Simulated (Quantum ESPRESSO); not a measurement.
**CaMn2P2: magnetism against uniaxial strain**

Wanted: the trend of the moments of CaMn2P2 with uniaxial strain.

Method: PBEsol; plane waves with GBRV 1.5 PBEsol potentials, no spin-orbit coupling, in Quantum ESPRESSO 7.5.

Report form: the programs' logs are mostly left out.

### 1. The starting structure

It takes space group P-3m1 (No. 164, trigonal). The conventional cell has a = 3.795 Å, b = 3.795 Å, c = 6.782 Å, α = 90.00°, β = 90.00°, γ = 120.00°. Nearest to Ca lie 6 P at 2.91 Å. Nearest to Mn lie 4 P at 2.27 to 2.30 Å. Nearest to P lie 4 Mn at 2.27 to 2.30 Å and 3 Ca at 2.91 Å. Farther neighbours are not listed.

The cell comes from Materials Project 2023-11-01, a database of computed structures, and need not be the stable phase.

### 2. Factor along z 0.94, ferro ++

Lengths along Cartesian z scale by the factor. Atoms keep their fractional places. Seeded atoms are those given a starting moment.

Input file pw.in:

```
&CONTROL
  calculation = 'scf'
  prefix = 'pwscf'
  outdir = './tmp'
  pseudo_dir = './pseudo'
  disk_io = 'nowf'
  tprnfor = .true.
  tstress = .true.
/
&SYSTEM
  ibrav = 0
  nat = 5
  ntyp = 3
  ecutwfc = 40
  ecutrho = 280
  nbnd = 38
  occupations = 'smearing'
  smearing = 'fd'
  degauss = 0.00734986
  nspin = 2
  starting_magnetization(1) = 0
  starting_magnetization(2) = 0.2333
  starting_magnetization(3) = 0
/
&ELECTRONS
  conv_thr = 1d-08
  electron_maxstep = 150
  mixing_beta = 0.3
/
ATOMIC_SPECIES
Ca     40.0780 ca_pbesol_v1.uspp.F.UPF
Mn     54.9380 mn_pbesol_v1.5.uspp.F.UPF
P      30.9738 p_pbesol_v1.5.uspp.F.UPF
CELL_PARAMETERS bohr
   7.1706691997    0.0000000000    0.0000000000
  -3.5853345998    6.2099816891    0.0000000000
   0.0000000000    0.0000000000   12.0467004789
ATOMIC_POSITIONS crystal
Ca      0.0000000000    0.0000000000    0.0000000000
Mn      0.3333333300    0.6666666700    0.6166500000
Mn      0.6666666700    0.3333333300    0.3833500000
P       0.6666666700    0.3333333300    0.7180050000
P       0.3333333300    0.6666666700    0.2819950000
K_POINTS automatic
8 8 4 0 0 0
```

The run is started by

```bash
OMP_NUM_THREADS=1 mpirun -n 2 pw.x -nk 2 -in pw.in > pw.out
```

Run time: 67 s. Hardware: 2 MPI ranks of Intel Xeon 6975P-C (Granite Rapids), shared host; peak memory 0.39 GiB; 2.2 min of CPU time.

Spin moment in the atom's sphere by atom:

| atom | spin moment in the atom's sphere (μB) |
| --- | --- |
| Ca1 | -0.01 |
| Mn2 | 1.47 |
| Mn3 | 1.47 |
| P4 | -0.06 |
| P5 | -0.06 |

This step gave:

* smearing term TS: 0.1196 eV
* pressure: 1.976 GPa
* magnetization: 3.1 μB
* absolute magnetization: 3.575 μB
* final state: ferromagnetic

### 3. Factor along z 0.94, antiferro +-

Edit pw.in of step 2 so:

```diff
@@ -12,6 +12,6 @@
   nat = 5
-  ntyp = 3
+  ntyp = 4
   ecutwfc = 40
   ecutrho = 280
-  nbnd = 38
+  nbnd = 34
   occupations = 'smearing'
@@ -22,3 +22,4 @@
   starting_magnetization(2) = 0.2333
-  starting_magnetization(3) = 0
+  starting_magnetization(3) = -0.2333
+  starting_magnetization(4) = 0
 /
@@ -31,3 +32,4 @@
 Ca     40.0780 ca_pbesol_v1.uspp.F.UPF
-Mn     54.9380 mn_pbesol_v1.5.uspp.F.UPF
+Mn1    54.9380 mn_pbesol_v1.5.uspp.F.UPF
+Mn2    54.9380 mn_pbesol_v1.5.uspp.F.UPF
 P      30.9738 p_pbesol_v1.5.uspp.F.UPF
@@ -39,4 +41,4 @@
 Ca      0.0000000000    0.0000000000    0.0000000000
-Mn      0.3333333300    0.6666666700    0.6166500000
-Mn      0.6666666700    0.3333333300    0.3833500000
+Mn1     0.3333333300    0.6666666700    0.6166500000
+Mn2     0.6666666700    0.3333333300    0.3833500000
 P       0.6666666700    0.3333333300    0.7180050000
```

Wall time 82 s (2 MPI ranks); peak memory 0.39 GiB; 2.7 min of CPU time.

Spin moment in the atom's sphere by atom:

| atom | spin moment in the atom's sphere (μB) |
| --- | --- |
| Ca1 | 0.00 |
| Mn2 | 1.80 |
| Mn3 | -1.80 |
| P4 | -0.02 |
| P5 | 0.02 |

Numbers from this step:

| Property | Result |
| --- | --- |
| smearing term TS | 0.1210 eV |
| pressure | 4.650 GPa |
| magnetization | 0 μB |
| absolute magnetization | 4.374 μB |
| final state | antiferromagnetic |

### 4. Factor along z 0.94, no spin polarisation

Input file pw.in:

```
&CONTROL
  calculation = 'scf'
  prefix = 'pwscf'
  outdir = './tmp'
  pseudo_dir = './pseudo'
  disk_io = 'nowf'
  tprnfor = .true.
  tstress = .true.
/
&SYSTEM
  ibrav = 0
  nat = 5
  ntyp = 3
  ecutwfc = 40
  ecutrho = 280
  nbnd = 34
  occupations = 'smearing'
  smearing = 'fd'
  degauss = 0.00734986
/
&ELECTRONS
  conv_thr = 1d-08
  electron_maxstep = 150
  mixing_beta = 0.3
/
ATOMIC_SPECIES
Ca     40.0780 ca_pbesol_v1.uspp.F.UPF
Mn     54.9380 mn_pbesol_v1.5.uspp.F.UPF
P      30.9738 p_pbesol_v1.5.uspp.F.UPF
CELL_PARAMETERS bohr
   7.1706691997    0.0000000000    0.0000000000
  -3.5853345998    6.2099816891    0.0000000000
   0.0000000000    0.0000000000   12.0467004789
ATOMIC_POSITIONS crystal
Ca      0.0000000000    0.0000000000    0.0000000000
Mn      0.3333333300    0.6666666700    0.6166500000
Mn      0.6666666700    0.3333333300    0.3833500000
P       0.6666666700    0.3333333300    0.7180050000
P       0.3333333300    0.6666666700    0.2819950000
K_POINTS automatic
8 8 4 0 0 0
```

Elapsed: 29 s, on 2 MPI ranks; peak memory 0.31 GiB.

This step gave:

| Item | Value |
| --- | --- |
| smearing term TS | 0.1880 eV |
| pressure | -1.569 GPa |
| final state | non-magnetic (no spin polarisation) |

### 5. Factor along z 1.06, ferro ++

Edit pw.in of step 4 so:

```diff
@@ -15,3 +15,3 @@
   ecutrho = 280
-  nbnd = 34
+  nbnd = 38
   occupations = 'smearing'
@@ -19,2 +19,6 @@
   degauss = 0.00734986
+  nspin = 2
+  starting_magnetization(1) = 0
+  starting_magnetization(2) = 0.2333
+  starting_magnetization(3) = 0
 /
@@ -32,3 +36,3 @@
   -3.5853345998    6.2099816891    0.0000000000
-   0.0000000000    0.0000000000   12.0467004789
+   0.0000000000    0.0000000000   13.5845771358
 ATOMIC_POSITIONS crystal
```

Run time: 73 s. Hardware: 2 MPI ranks; peak memory 0.42 GiB.

Numbers from this step:

```yaml
smearing_term_ts: 0.1191 eV
pressure: -9.025 GPa
magnetization: 4.314 μB
absolute_magnetization: 4.843 μB
final_state: ferromagnetic
largest_moment: 2.067 μB
```

### 6. An input with a fault

As a test, an input with a fault in it is run.

Edit pw.in of step 5 so:

```diff
@@ -18,3 +18,3 @@
   smearing = 'fd'
-  degauss = 0.00734986
+  degauss = 0.07349864
   nspin = 2
@@ -26,3 +26,3 @@
   conv_thr = 1d-08
-  electron_maxstep = 150
+  electron_maxstep = 60
   mixing_beta = 0.3
@@ -33,6 +33,6 @@
 P      30.9738 p_pbesol_v1.5.uspp.F.UPF
-CELL_PARAMETERS bohr
-   7.1706691997    0.0000000000    0.0000000000
-  -3.5853345998    6.2099816891    0.0000000000
-   0.0000000000    0.0000000000   13.5845771358
+CELL_PARAMETERS angstrom
+   3.7945547274    0.0000000000    0.0000000000
+  -1.8972773637    3.2861807900    0.0000000000
+   0.0000000000    0.0000000000    6.7817440000
 ATOMIC_POSITIONS crystal
```

Run time: 80 s. Hardware: 2 MPI ranks; peak memory 0.4 GiB.

Convergence was reached, yet the input spoils the result.

The fault in the input: a smearing of electronvolts.

The two runs compared:

| quantity | this run | same start on sound input | difference |
| --- | --- | --- | --- |
| largest moment (μB) | 0 | 1.8286 | -1.83 |
| magnetization (μB) | 0 | 3.798 | -3.80 |
| absolute magnetization (μB) | 0 | 4.298 | -4.30 |

One result that differs is the largest moment, 0 μB against 1.83 μB.

### 7. All points

The runs not shown differ from these in the moved quantity alone.

States, by row:

| c axis | ferro ++ | antiferro +- | no spin polarisation |
| --- | --- | --- | --- |
| 0.94 | ferromagnetic | antiferromagnetic | non-magnetic |
| 0.97 | ferromagnetic | antiferromagnetic | non-magnetic |
| 1 | ferromagnetic | antiferromagnetic | non-magnetic |
| 1.03 | ferromagnetic | antiferromagnetic | non-magnetic |
| 1.06 | ferromagnetic | antiferromagnetic | non-magnetic |

The largest site moment by c axis:

| c axis (factor) | ferro ++ (μB) | antiferro +- (μB) |
| --- | --- | --- |
| 0.9400 | 1.47 | 1.80 |
| 0.9700 | 1.67 | 2.06 |
| 1.0000 | 1.83 | 2.30 |
| 1.0300 | 1.96 | 2.50 |
| 1.0600 | 2.07 | 2.65 |

The energy less that of the parallel start by c axis; values in meV a seeded atom:

| c axis (factor) | antiferro +- | no spin polarisation |
| --- | --- | --- |
| 0.9400 | -12.3 | 76.1 |
| 0.9700 | -7.11 | 119 |
| 1.0000 | -7.95 | 162 |
| 1.0300 | -16.2 | 203 |
| 1.0600 | -30.7 | 243 |

Table of energy over the lowest by c axis; values in meV an atom:

| c axis (factor) | ferro ++ | antiferro +- | no spin polarisation |
| --- | --- | --- | --- |
| 0.9400 | 24.2 | 19.3 | 54.6 |
| 0.9700 | 2.84 | 0 | 50.3 |
| 1.0000 | 7.45 | 4.27 | 72.1 |
| 1.0300 | 32.7 | 26.3 | 114 |
| 1.0600 | 73.8 | 61.5 | 171 |

### 8. Outcome

| Property | Result |
| --- | --- |
| moment, parallel start | 1.47 to 2.07 μB |
| states met from these starts | antiferromagnetic and ferromagnetic |

The moment of the parallel start goes from 1.47 μB at 0.94 to 2.07 μB at 1.06. The net moment of the cell goes from 3.1 to 4.31 μB. The radius of the spheres follows the nearest distance, so part of the change of the site moments is the spheres'. The largest moment of the start antiferro +- lies between 1.80 and 2.65 μB. The start antiferro +- lies under the parallel one at every finished point, by 7.11 to 30.7 meV a seeded atom. Energies are free energies at an electronic temperature of 1160 K, which lowers moments and differences where the moments are itinerant.

[Logs and program files are shortened in this print: banners, set-up blocks, solver, clock and traceback lines can be left out without a mark of their own.]

[Logs are printed without paths, hosts, clocks, repeated set-up lines and the standing remarks that a program may print on its own settings, such as how far it seeks lower states.]

[Hosts, paths, dates, database ids (printed as entryN), source tags and the programs' standing remarks are cut or masked in the printed files.]

[Where a cell is said to come from a database of computed structures, the database is the Materials Project.]
